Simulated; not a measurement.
# TePb (Fm-3m) under uniaxial strain along [001], part 3 of 3

Aim: how do the optical modes of TePb (Fm-3m) shift and split under this strain?

DFT PBE, scalar-relativistic, plane waves, PAW; PAW set soft_1.

So far, mean high-frequency dielectric constant: step 4 (modes at rest) 26.3; step 6 (strain -3 %) 27.5.

In doubt: the program warns that the response may not be converged on this k-mesh (step 8), which bears on the force constants and all frequencies.

### 8. Modes of this member: uniaxial strain of +4 % along [001]

The zone-centre modes follow for uniaxial strain of +4 % along [001], with the response to a field.

File input.yaml:

```yaml
crystal:
  lattice:
    - [0.0, 3.2773789035, 3.4160983131]
    - [3.2773789035, 0.0, 3.4160983131]
    - [3.2773789035, 3.2773789035, 0.0]
  atoms:
    - { symbol: Te, position: [0.5, 0.5, 0.5] }
    - { symbol: Pb, position: [0.0, 0.0, 0.0] }
kpoints:
  mp_grid: { grid: [16, 16, 16] }
hamiltonian:
  xc: pbe
  pseudopotentials: { kind: paw, paw: { folder: soft_1 } }
scf:
  occupations: { method: fixed }
output:
  eigenvalues: true
phonons:
  method: dfpt
  dielectric: true
  rigid_motions: translations
```

On the command line:

```console
$ dft run input.yaml --threads 4 --pin off --max-ram 10240MiB --backend cpu --events-out ev --progress --plain --runs-dir out
```

Numbers of over 12 decimals in the logs are rounded to 6 here.

Output:

```text
[...]
Crystal: 2 atoms, lattice volume = 73.386 Å³
Basis set: ecut = 420 eV, 1435 PW (Γ), exchange–correlation on 64×64×64 points (8 copies of the dense FFT grid, shifted against one another)
Bands: 19, of which v1, the nominal top of the filled ones, is band 15 counted from 1 (14 counted from 0)
Symmetry: 16 space group operations
k-points: 1098 of 4096 (irreducible under 2 space group operations, time reversal used)
[...]
optical modes at Γ + LO–TO along q̂ = [1.0000, 0.0000, 0.0000]:
      ω (cm⁻¹)  modes    IR ((D/Å)²/amu)
[...]
optical modes at Γ + LO–TO along q̂ = [0.0000, 1.0000, 0.0000]:
      ω (cm⁻¹)  modes    IR ((D/Å)²/amu)
[...]
25.79      1            10.4620
        110.63      1            10.4620
  optical modes at Γ + LO–TO along q̂ = [0.0000, 0.0000, 1.0000]:
      ω (cm⁻¹)  modes    IR ((D/Å)²/amu)
         25.79      2            20.9241
         85.08      1             7.7450
[key lines of the parts left out:]
SCF converged after 9 iterations
Free energy (F): -18889.670089 eV
Fermi energy:    7.520377 eV
```

Elapsed: 6.6 min, on 4 threads of Arm Neoverse V2, shared host; peak memory 4.9 GiB.

This step gave:

| Item | Value |
| --- | --- |
| sum-rule residual before enforcement | 1.71e-4 eV/Å² |
| miss of the charge sum rule | 0.01578 e |
| estimated error of the dielectric tensor | 0.1040 |
| estimated error of the Born charges | 0.03933 e |
| highest optical mode at the zone centre (no LO-TO term) | 25.79 cm⁻¹ |
| lowest optical zone-centre mode | -49.65 cm⁻¹ |
| mean high-frequency dielectric constant | 25.25 |
| largest Born charge (third of the trace) | -5.706 e |
| top of the zone-centre spectrum with the field | 110.6 cm⁻¹ |

Without the LO-TO term. Patterns of degenerate modes are one choice out of their space. Modes at Γ, with each element's share of the kinetic energy (negative means imaginary):

```csv
mode,frequency (cm⁻¹),symmetry,Te %,Pb %
1,-49.6,A2u,62,38
2,0.0,acoustic,38,62
3,0.0,acoustic,38,62
4,0.0,acoustic,38,62
5,25.8,Eu,62,38
6,25.8,Eu,62,38
```

Displacements in mode 1 (-49.6 cm⁻¹), the largest set to 1:
```
Te1  0.00  0.00  1.00
Pb2  0.00  0.00 -0.62
```

Displacements in mode 5 (25.8 cm⁻¹), the largest set to 1:
```
Te1  0.00  1.00  0.00
Pb2  0.00 -0.62  0.00
```

Transverse modes; imaginary modes are left out. Infrared lines, with heights relative to the strongest:

```csv
position (cm⁻¹),label,relative intensity
26,Eu,100
```

Without the LO-TO term the lowest optical mode is imaginary, 49.6i cm⁻¹, so the energy falls along it, and the highest lies at 25.8 cm⁻¹.

The log warns of the k mesh: “the force constants stand on the 16×16×16 k-mesh, whose period is 13.51 times the interband length at k = (0.0000, 0.0000, -0.5000), direct gap 0.829 eV, under 14: take them and everything formed from them as unconverged”. So the frequencies of this run count as unconverged too.

### 9. All members side by side

The members are set side by side, also those not shown above.

Stress is positive in compression; energies are extrapolated to zero smearing, and E0 is that at rest; the axis is the direction of the strain; imaginary frequencies occur in the series; the edges not held and the atoms are relaxed in each cell. State of the crystal along the series:

```csv
strain (%),stress along the axis (GPa),free strain along [100] (%),free strain along [010] (%),E - E0 (meV/atom),gap on mesh (eV),ε∞ along the axis,"ε∞ across the axis, mean",ε0 along the axis,"ε0 across the axis, mean","largest Born charge in size, a third of the trace (e)","top mode with the field, highest of q along x, y and z (cm⁻¹)"
-3,3.797,0.1562,0.1562,11.85,0.7321,29.32,26.62,119,676.1,5.788,127.3
-2,2.371,0.1086,0.1086,5.038,0.779,28.23,26.47,148.6,567,5.767,120.6
-1,1.111,0.06112,0.06112,1.208,0.8129,27.23,26.37,215.2,512.2,5.75,114.2
0,0.004473,0,0,0,0.8344,26.31,26.31,476.1,476.1,5.737,107.9
1,-0.9652,-0.05362,-0.05362,1.085,0.8453,25.45,26.27,-,-,5.727,108.8
2,-1.81,-0.1079,-0.1079,4.172,0.847,24.65,26.25,-,-,5.715,109.4
3,-2.541,-0.1645,-0.1645,8.992,0.8409,23.9,26.25,-,-,5.71,110.1
4,-3.169,-0.2232,-0.2232,15.3,0.8288,23.2,26.27,-,-,5.706,110.6
```

Without the LO-TO term; optical modes are counted from below at rest and tracked from member to member by their patterns, and modes that stay within 0.3 cm⁻¹ of each other stand once; labels, where given, are those at rest; imaginary frequencies occur in the series; the edges not held and the atoms are relaxed in each cell. Optical modes along the series:

```csv
strain (%),"optical mode 1 T1u, singlet (cm⁻¹)","optical mode 2 T1u, doublet (cm⁻¹)"
-3,63.19,20.64
-2,52.57,22.8
-1,40.62,24.22
0,25.36,25.36
1,-16.27,25.93
2,-32.87,26.14
3,-42.57,26.09
4,-49.65,25.79
```

Value and slope at zero strain of a cubic (a lower polynomial where under five rows exist) through the rows within 2 % of rest. Slopes at rest:

```csv
mode,frequency (cm⁻¹),shift per percent of strain (cm⁻¹),shift per GPa of compressive stress (cm⁻¹)
"optical mode 2 T1u, doublet",25.3,0.86,-0.83
```

### 10. Outcome

| Quantity | Value |
| --- | --- |
| members | 8 |
| highest optical mode at the zone centre (no LO-TO term), at rest | 25.36 cm⁻¹ |
| Young’s modulus along [001] | 104 GPa |
| optical mode 2 T1u, doublet, shift per percent | 0.86 cm⁻¹ |

The stress changes by 1.04 GPa for each percent, a Young’s modulus of 104 GPa along [001]. For each percent the free edge responds with -0.06 %. The strain lowers the symmetry: the level at 25.4 cm⁻¹ splits, into -49.6 and 25.8 cm⁻¹ at +4 %. Within 2 % of rest optical mode 2 T1u, doublet bends away from a straight line, so a single slope holds only near rest. A mode is imaginary at strain (%) 1, 2, 3 and 4, where this structure is not a minimum. 1 further member of the series met a limit of time or did not converge and is missing. With the field response the log warns that the k mesh is coarse for the force constants too, so the frequencies are to be taken as unconverged. These are harmonic frequencies at zero temperature: anharmonic shifts, linewidths and thermal expansion are left out. Spin-orbit coupling is left out, which can matter for the heavy elements here. Only the zone centre was solved, so an instability at another wavevector cannot show here.

[Logs are printed without paths, hosts, clocks, repeated set-up lines and the standing remarks that a program may print on its own settings, such as how far it seeks lower states.]

[Hosts, paths, dates, database ids (printed as entryN), source tags and the programs' standing remarks are cut or masked in the printed files.]
